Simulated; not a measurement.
# H_F in KAsF6 (R-3), charge −1, part 2 of 2

How does the lattice of KAsF6 (R-3) respond to H_F at charge −1, and which states lie at the filling edge? The model is a cell of 64 host atoms with 1 F taken out and 1 H put in.

Plane-wave PAW DFT, PBEsol; relaxation and single points of a defect supercell at fixed charge in a uniform background.

So far: Set-up; Geometry, PBEsol.

### 3. Levels and charges at this geometry

Level of this step: plane-wave PAW DFT, PBEsol; single point of a charged defect supercell on the structure relaxed with PBEsol.

Defect states can disperse in a cell of this size, so the energy is taken again at a 2×2×2 shifted mesh, on the relaxed structure. This run also reports how far each state near the gap is spread, and the spin density at the nuclei.

The sampling is now a 2×2×2 shifted mesh.

qm1_M1.point/input.yaml reads:

```yaml
crystal:
  checkpoint: "../qm1_M1.relax.run"
  host: checkpoint
total_charge: -1
basis:
  ecutwfc: 420
  xc_grid: 2
hamiltonian:
  xc: pbesol
kpoints:
  mp_grid: { grid: [2, 2, 2], shift: [0.5, 0.5, 0.5] }
magnetization:
  spin_polarized: true
  initial_magnetization: 1
  spin_locking: { lock_magnetization: hard }
scf:
  occupations: { method: fermi_dirac, width: 0.01 }
  max_iter: 100
output:
  forces: true
  eigenvalues: true
  charged_corrections:
    epsilon: [1.98, 1.98, 2.03]
    static_epsilon: [8.0, 8.0, 5.61]
    defect_position: [0.388024, 0.361206, 0.537793]
  eigenstates: { localisation: true }
  populations: true
  efg: {}
  band_densities: [{ bands: [v1, v1] }, { bands: [c1, c1] }]
  write_density: true
  write_potential: true
  volumetric_format: npy
  elf: true
checkpoint:
  read: "../qm1_M1.relax.run"
  write: "../qm1_M1.point.run"
  compress: false
  write_wavefunctions: false
  write_every: 100000
```

Started as:

```
dft run input.yaml --threads 4 --pin off --max-ram 7536MiB --backend cpu --events-out ev --progress --plain --runs-dir out
```

Numbers of over 12 decimals in the logs are rounded to 6 here.

The log of the run:

```text
[...]
crystal.checkpoint: the structure is that of <dir>, a `relax` run, at its step 12: its result, under pbesol at a charge of -1 e; 64 atoms read, 0 with a starting moment; crystal.structure_sha256 for this input is
[...]
Crystal: 64 atoms, lattice volume = 929.417 Å³
Basis set: ecut = 420 eV, 18215 PW (Γ), exchange–correlation on 144×144×144 points (8 copies of the dense FFT grid, shifted against one another)
Bands: 326, of which v1, the nominal top of the filled ones, is band 262 counted from 1 (261 counted from 0)
Symmetry: 1 space group operations
[...]
k-points: 4 of 8 (time reversal used)
[...]
Stability of the state it starts from, as read at its close in the collinear treatment: not read negative (Ritz values of 1 − χ₀K, real part plus size of imaginary part, from 1.0 to 1.2, by its mixing steps under no symmetry); [...]
Starting moments: Σ|m| = 1 μB on 64 of 64 sites; this step starts from the density that it was given
[...]
iter 1 solved again at ethr=6.26e-8 eV; its pass at ethr=3.10e-3 eV (dr2=3.28e-4 eV) is discarded
[...]
SCF iter   6: F=-88286.164928 eV  HF=-88286.164928 eV  |F-HF|=2.42e-9  |Δ(HF+E_count)|=   5.47e-8  Δρ=8.05e-7 (↑7.77e-7 ↓8.05e-7)  dr2=1.34e-8  dr2_m=7.17e-10  M=1.000 μB ∫|m|=1.099 μB  ethr=1.91e-11  ⟨swp⟩=11.8  Hψ=16218  notcnv=0
SCF 1 converged in 6 iterations: F = -88286.164928 eV  dr2 = 1.34e-8
[...]
SCF converged after 6 iterations
[...]
Magnetization: 1.0000 μB (262.0000 up, 261.0000 down)
Absolute magnetization: 1.0585 μB (∫|ρ↑−ρ↓|, with the PAW one-centre terms)
[...]
Per-site moments (μB) at R_I (Å): [(0.00100671, 1.069357), (0.000291984, 0.721127), (0.000200135, 0.722456), [... 61 left out ...]
Free energy (F): -88286.164928 eV
[...]
Internal energy: -88286.164928 eV  (E = F + TS)
E sigma→0 (E₀):  -88286.164928 eV
Fermi energy:    5.045099 (↑ 5.423555, ↓ 3.258159) eV
[...]
--- Forces (eV/Å), atoms counted from 1 ---
  atom   1  K      0.00095041    -0.00368840    -0.00257914
  atom   2  As    -0.01090062     0.00224496    -0.00516806
  [... 8 atoms left out ...]
  atom  11  F      0.00390678    -0.00215682     0.00162935
  [... 2 atoms left out ...]
  atom  14  H      0.00209125     0.00061885     0.00352637
  [... 1 atom left out ...]
  atom  16  F     -0.00170652    -0.00112409     0.00478621
  [... 6 atoms left out ...]
  atom  23  F      0.00495433     0.00071817     0.00434003
  [... 8 atoms left out ...]
  atom  32  F      0.00004975    -0.00035801    -0.00009397
  [... 4 atoms left out ...]
  atom  37  F      0.00120806     0.00194820     0.00150641
  [... 5 atoms left out ...]
  atom  43  F      0.00180610     0.00160111     0.00241982
  [... 1 atom left out ...]
  atom  45  F     -0.01910838    -0.01405654     0.00021402
  [... 12 atoms left out ...]
  atom  58  As    -0.00926512     0.00072539    -0.01106516
  [... 6 atoms left out ...]
  max |Σ_I F_I| component: 7.89e-6 eV/Å
--- PAW observables at the nuclei: V_zz in 10²¹ V/m², potentials from the cell's mean, atoms counted from 1 ---
  atom   1  K  V_zz =    -0.545283   η = 0.9605   by run symmetry: allowed
            electrostatic potential = -2063.618903 V   contact ρ = 34664.556444 e/Å³   contact ρ_s (e/Å³): all electrons +0.045732, valence +0.045810
  [... 18 lines on atoms farther from the defect left out ...]
  atom  11  F  V_zz =   +19.363403   η = 0.0540   by run symmetry: allowed
[...]
atom  14  H  V_zz =    +1.391599   η = 0.0088   by run symmetry: allowed
[...]
atom  16  F  V_zz =   +19.102014   η = 0.0478   by run symmetry: allowed
[...]
atom  23  F  V_zz =   +16.665789   η = 0.1279   by run symmetry: allowed
[...]
atom  32  F  V_zz =   +16.731113   η = 0.1532   by run symmetry: allowed
[...]
atom  37  F  V_zz =   +16.769221   η = 0.1413   by run symmetry: allowed
[...]
atom  43  F  V_zz =   +16.674401   η = 0.1429   by run symmetry: allowed
[...]
atom  45  F  V_zz =   +13.811133   η = 0.1407   by run symmetry: allowed
[...]
atom  58  As V_zz =   -18.236000   η = 0.0322   by run symmetry: allowed
[...]
F Makov-Payne    = n/a  (the rows are of the electrons' constant alone; dft place-levels tells what screens the charge)
[...]
--- Band table (eV; the first three rows and the last of 8) ---
[...]
[... further k-points left out ...]
--- Löwdin populations: 64 sites ---
  site symbol       q [e]    m [muB]
     0      K      8.1793     0.0028
     1     As     12.7766     0.0005
  [... 8 atoms left out ...]
    10      F      7.4606     0.0003
  [... 2 atoms left out ...]
    13      H      1.0146     0.0001
  [... 1 atom left out ...]
    15      F      7.4605     0.0003
  [... 6 atoms left out ...]
    22      F      7.4952     0.0003
  [... 8 atoms left out ...]
    31      F      7.4944     0.0003
  [... 4 atoms left out ...]
    36      F      7.4947     0.0002
  [... 5 atoms left out ...]
    42      F      7.4940     0.0003
  [... 1 atom left out ...]
    44      F      7.5282     0.1014
  [... 12 atoms left out ...]
    57     As     13.0678     0.0007
  [... 6 atoms left out ...]
  spilling = 0.004949 (of n_electrons = 523.000000)
--- Band densities, each state counted as filled ---
  window                                       electrons  max residual (eV)  cut levels
  bands: [v1, v1]                    1.000000 + 1.000000             2.2e-4           0
  bands: [c1, c1]                    1.000000 + 1.000000             1.7e-4           0
```

Wall time 2.8 min (4 threads of Arm Neoverse V2, shared host); peak memory 5.7 GiB.

Under PBEsol at a 2×2×2 shifted mesh the largest force component on this structure is 0.03 eV/Å.

From eigenstates.tsv, first k-point; energies on the run's zero. The participation number counts the atoms that a state is spread over, of 64; bands count from 0.

| spin | band | energy (eV) | occupation | participation | largest share on | share |
| --- | --- | --- | --- | --- | --- | --- |
| down | 255 | 0.712 | 1.00 | 6.0 | F6 | 0.25 |
| down | 256 | 0.808 | 1.00 | 11.0 | H14 | 0.15 |
| down | 257 | 0.866 | 1.00 | 8.3 | F24 | 0.18 |
| down | 258 | 1.079 | 1.00 | 6.1 | F60 | 0.23 |
| down | 259 | 1.099 | 1.00 | 6.3 | F45 | 0.20 |
| down | 260 | 1.234 | 1.00 | 6.4 | F24 | 0.17 |
| down | 261 | 5.294 | 0.00 | 6.6 | As50 | 0.28 |
| down | 262 | 6.116 | 0.00 | 39.3 | As42 | 0.06 |
| down | 263 | 6.301 | 0.00 | 21.8 | As42 | 0.12 |
| down | 264 | 6.363 | 0.00 | 24.7 | As2 | 0.11 |
| down | 265 | 6.452 | 0.00 | 19.0 | As18 | 0.15 |
| up | 256 | 0.743 | 1.00 | 10.2 | F31 | 0.17 |
| up | 257 | 0.794 | 1.00 | 10.8 | H14 | 0.17 |
| up | 258 | 0.974 | 1.00 | 6.2 | F60 | 0.22 |
| up | 259 | 0.996 | 1.00 | 6.6 | F45 | 0.20 |
| up | 260 | 1.129 | 1.00 | 6.5 | F24 | 0.17 |
| up | 261 | 4.812 | 1.00 | 6.4 | As50 | 0.28 |
| up | 262 | 6.111 | 0.00 | 39.1 | As42 | 0.06 |
| up | 263 | 6.299 | 0.00 | 21.7 | As42 | 0.12 |
| up | 264 | 6.361 | 0.00 | 24.9 | As2 | 0.10 |
| up | 265 | 6.450 | 0.00 | 19.2 | As18 | 0.15 |
| up | 266 | 6.471 | 0.00 | 16.7 | As34 | 0.17 |

Under PBEsol at the first k-point of a 2×2×2 shifted mesh, the highest filled state is spin up, spread over 6 of 64 atoms, and the lowest empty one, 0.48 eV above it, is spin down, spread over 7 of 64 atoms.

Valence electrons by atom (Löwdin), nearest atoms first, with the excess over far atoms of the same element, which can also hold differences between inequivalent host sites (the log counts sites from 0):

| atom | distance from the centre (Å) | electrons | excess |
| --- | --- | --- | --- |
| H14 | 0.47 | 1.015 | - |
| As58 | 1.75 | 13.068 | 0.292 |
| F23 | 2.32 | 7.495 | 0.032 |
| F37 | 2.33 | 7.495 | 0.032 |
| F16 | 2.68 | 7.461 | -0.002 |
| F11 | 2.71 | 7.461 | -0.002 |
| F32 | 2.75 | 7.494 | 0.031 |
| F43 | 2.75 | 7.494 | 0.031 |

The largest moments in the atoms' spheres: As50 0.19, F45 0.10, F35 0.10, F60 0.10, F6 0.10, F31 0.10 μB.

Isotropic hyperfine couplings from the contact spin densities (Fermi contact term with core polarisation, no dipolar part), the largest:

| atom | isotope | distance from the centre (Å) | contact spin density (e/Å³) | A (MHz) |
| --- | --- | --- | --- | --- |
| As50 | 75As | 4.40 | 69.2 | 7872.1 |
| F45 | 19F | 3.05 | 0.801 | 499.3 |
| F35 | 19F | 5.34 | 0.796 | 496.0 |
| F6 | 19F | 4.89 | 0.791 | 493.4 |
| F60 | 19F | 4.73 | 0.764 | 476.3 |
| F24 | 19F | 5.04 | 0.757 | 471.8 |
| F31 | 19F | 3.55 | 0.756 | 471.5 |
| As42 | 75As | 3.75 | 0.149 | 17.0 |
| As18 | 75As | 6.48 | 0.135 | 15.4 |
| As34 | 75As | 6.22 | 0.132 | 15.0 |

Spin density in the ab plane at fractional z = 0.538, through the centre, with atoms of As and H and F within 0.45 Å of it.

Ten even steps from '0' (-2.62 × 1e-4 e/Å³) to '9' (8.24 × 1e-4 e/Å³), each cell a mean:
```
2222222222223443222222222222
2222222222562232222222222222
2222222222793222222222223322
2222222223532222222222223322
2222222223322222222222222222
2222222222222222222222222222
2222222222222222222222222222
2222222222222222222222222222
2222222222222322232222222222
2222222222222322222222222222
3332222221222222222222222223
3343222222334322223222222233
3443222222235533222322222233
3433222222245542222222222222
2222222222233310222222222662
2222222222222211222222224542
2222222222222222222222223222
2222222222222222222222222222
2222222222222222222222222222
2222222222222222222222222222
2222222222222222222222222222
2222222222223343222222222222
2222222222235544322222222222
2222222222235434222222222222
```
Columns run along a (9.9 Å), rows up along b (9.9 Å). Atoms in or near the plane, at fractional coordinates: As at (0.99, 0.99), H at (0.42, 0.39), As at (0.01, 0.49), F at (0.38, 0.88), As at (0.49, 0.01), F at (0.90, 0.35), As at (0.50, 0.50), F at (0.88, 0.86).

Valence density in the ab plane at fractional z = 0.538, through the centre, with atoms of As and H and F within 0.45 Å of it. It is the smooth field of the valence electrons, not physical close to the nuclei.

Ten steps, logarithmic in the rise over the least value, from '_' (0 e/Å³) to '@' (15 e/Å³), each cell a mean:
```
%%**==--::..______..----==****======--..________..--++%%
==------::..____::==##**++--::::----::..____..::==++====
::..::::..____..--##@@%%**--..........______::**%%%%**--
..____________..--**%%##==..______________..--##@@%%**::
________________..--==--::__________________::++****--..
____________________..________________________::::::..__
______......____________________________________________
__..::----::____________..............__________________
....::----::..________..::::::::::::..______________....
--::----::..__________..::------::::..____________..::::
**++--::....__________..--++##**==::::..__________..::==
@@%%++----::..______..::==%%@@%%++------..________..--**
%%##====++--::______..::==##%%**======--::______..::--**
==--==++++==::______::--======--::----::..____..--++++==
::::::----::..______::--==--::........______..==##%%##==
..__......__________..::::..________________..++%%@@##==
____________________________________________..--****++::
______________________________________________..::::..__
____..::::..____________________..::::..________________
__..--====::..________..........::----::________________
..::==++==::..______..::----::::------::__________......
------==--..________..::--====----::::..________....::::
**++--::..__________..::==**##**--::..__________..::--++
@@##==::..__________..::==%%%%**==--::..________..::++%%
```
Columns run along a (9.9 Å), rows up along b (9.9 Å). Atoms in or near the plane, at fractional coordinates: As at (0.99, 0.99), H at (0.42, 0.39), As at (0.01, 0.49), F at (0.38, 0.88), As at (0.49, 0.01), F at (0.90, 0.35), As at (0.50, 0.50), F at (0.88, 0.86).

Electrostatic potential energy in the ab plane at fractional z = 0.538, through the centre, with atoms of As and H and F within 0.45 Å of it. With pseudopotentials it is smooth inside the atoms' cores, unlike the true potential.

Ten even steps from '_' (-21 eV) to '@' (10 eV), each cell a mean:
```
##----##%%@@@@@@@@@@##++::::::..==**%%@@@@@@@@@@%%==::**
..--**%%@@@@@@@@@@++..__::--==++##%%@@@@@@@@@@%%++--::..
**##%%@@@@@@@@@@%%______..##%%%%@@@@@@@@@@@@@@--____..**
@@@@@@@@@@@@@@@@%%..____++@@@@@@@@@@@@@@@@@@%%______::%%
@@@@@@@@@@@@@@@@@@##**##@@@@@@@@@@@@@@@@@@@@@@==..--##@@
@@@@@@@@@@@@@@@@@@@@@@@@@@@@@@@@@@@@@@@@@@@@@@@@@@@@@@@@
@@@@@@@@@@@@@@@@@@@@@@@@@@@@@@@@@@@@@@@@@@@@@@@@@@@@@@@@
@@@@@@%%%%@@@@@@@@@@@@@@@@@@@@@@@@@@@@@@@@@@@@@@@@@@@@@@
%%%%%%##%%@@@@@@@@@@@@@@%%%%####%%%%@@@@@@@@@@@@@@@@@@%%
====++##%%@@@@@@@@@@@@%%##==----++##@@@@@@@@@@@@@@@@##**
::::::++%%@@@@@@@@@@@@##--::==--::**%%@@@@@@@@@@@@%%++..
%%**..==%%@@@@@@@@@@%%**::**@@**::++##@@@@@@@@@@%%##::--
**--::----##@@@@@@@@%%**::==##--::++++%%@@@@@@@@%%**::::
..::==::..##@@@@@@@@%%**--::::--**%%%%@@@@@@@@@@##==::::
**##%%##%%@@@@@@@@@@##::--**##%%%%@@@@@@@@@@@@##______==
%%@@@@@@@@@@@@@@@@@@%%####%%@@@@@@@@@@@@@@@@@@==______**
@@@@@@@@@@@@@@@@@@@@@@@@@@@@@@@@@@@@@@@@@@@@@@##::..==@@
@@@@@@@@@@@@@@@@@@@@@@@@@@@@@@@@@@@@@@@@@@@@@@@@@@@@@@@@
@@@@@@@@@@@@@@@@@@@@@@@@@@@@@@@@@@@@@@@@@@@@@@@@@@@@@@@@
@@@@%%**##@@@@@@@@@@@@@@@@@@@@@@%%%%%%@@@@@@@@@@@@@@@@@@
%%%%**::++@@@@@@@@@@@@@@%%##########%%@@@@@@@@@@@@@@@@%%
--==++**%%@@@@@@@@@@@@%%**--::::++##%%@@@@@@@@@@@@%%##++
--::--##%%@@@@@@@@@@%%**::::==::::**%%@@@@@@@@@@%%**--::
@@++::**%%@@@@@@@@@@%%++..++%%--::**%%@@@@@@@@@@%%==::##
```
Columns run along a (9.9 Å; values clipped at the 3rd and 97th percentile), rows up along b (9.9 Å). Atoms in or near the plane, at fractional coordinates: As at (0.99, 0.99), H at (0.42, 0.39), As at (0.01, 0.49), F at (0.38, 0.88), As at (0.49, 0.01), F at (0.90, 0.35), As at (0.50, 0.50), F at (0.88, 0.86).

From the caveats of place-levels on the PBEsol run of this state at a 2×2×2 shifted mesh, each cut to its opening words:

- charge −1 (1 μB): its alignment with the host at atomic sites is doubtful: the mean over the far sites moves by +0.2638 eV from their farther parts to their nearer, more than [...]
- charge −1 (1 μB): the far atoms show a dipole or second moment of the defect's charge, for which the correction takes or leaves out 0.483 eV: further moments aren't read, and [...]

### 4. Results

```json
{"charge": "−1", "total moment": "1.00 μB, locked in the input", "energy gained in the first finished relaxation of this state as set up": "2.53 eV, from the randomly displaced start", "largest displacement from the ideal sites": "0.48 Å", "neighbours of H14": "As 1.51, F 2.37, F 2.38, F 2.39, F 2.39, F 2.73, F 2.78 Å", "move of H14 off its site": "0.48 Å", "highest filled state at the first k-point": "spin up, spread over 6 of 64 atoms", "lowest empty state at the first k-point": "0.48 eV above it, spin down, spread over 7 of 64 atoms", "largest moment in an atom's sphere": "0.19 μB on As50", "largest contact hyperfine coupling": "7872 MHz (75As, As50)"}
```

**Reading.** At charge −1 the cell relaxes by 2.53 eV from its start (a figure that depends in part on that start) in its first finished relaxation; after the last one (PBEsol) atoms stand up to 0.48 Å from the ideal sites; at the first k-point the highest filled state is spread over 6 of 64 atoms and the lowest empty one lies 0.48 eV above it. place-levels (PBEsol) holds charge −1 at 1 μB, and puts (0/−1) at 5.32 eV above the valence top, with a gap of 5.31 eV. The energy fell by 2.527 eV from the randomly displaced start; against the sites as typed, H14 ends farthest off, by 0.48 Å, once the mean shift is taken out. Against a neutral run at the same places, place-levels reads the difference in charge as narrow (0.87 Å where it is widest against the cell, wide from 1.67 Å); the carrier so read can be that of either run. What this leaves open: PBEsol makes the gap too small and tends to spread out bound carriers.

[Logs are printed without paths, hosts, clocks, repeated set-up lines and the standing remarks that a program may print on its own settings, such as how far it seeks lower states.]

[Hosts, paths, dates, database ids (printed as entryN), source tags and the programs' standing remarks are cut or masked in the printed files.]

[A defect's name tells the site on which it was built; relaxed atoms can leave that site.]

[For some hosts the program warned that the k-mesh of the response run may be too coarse for force constants and the static dielectric constant; such warnings are not shown here.]
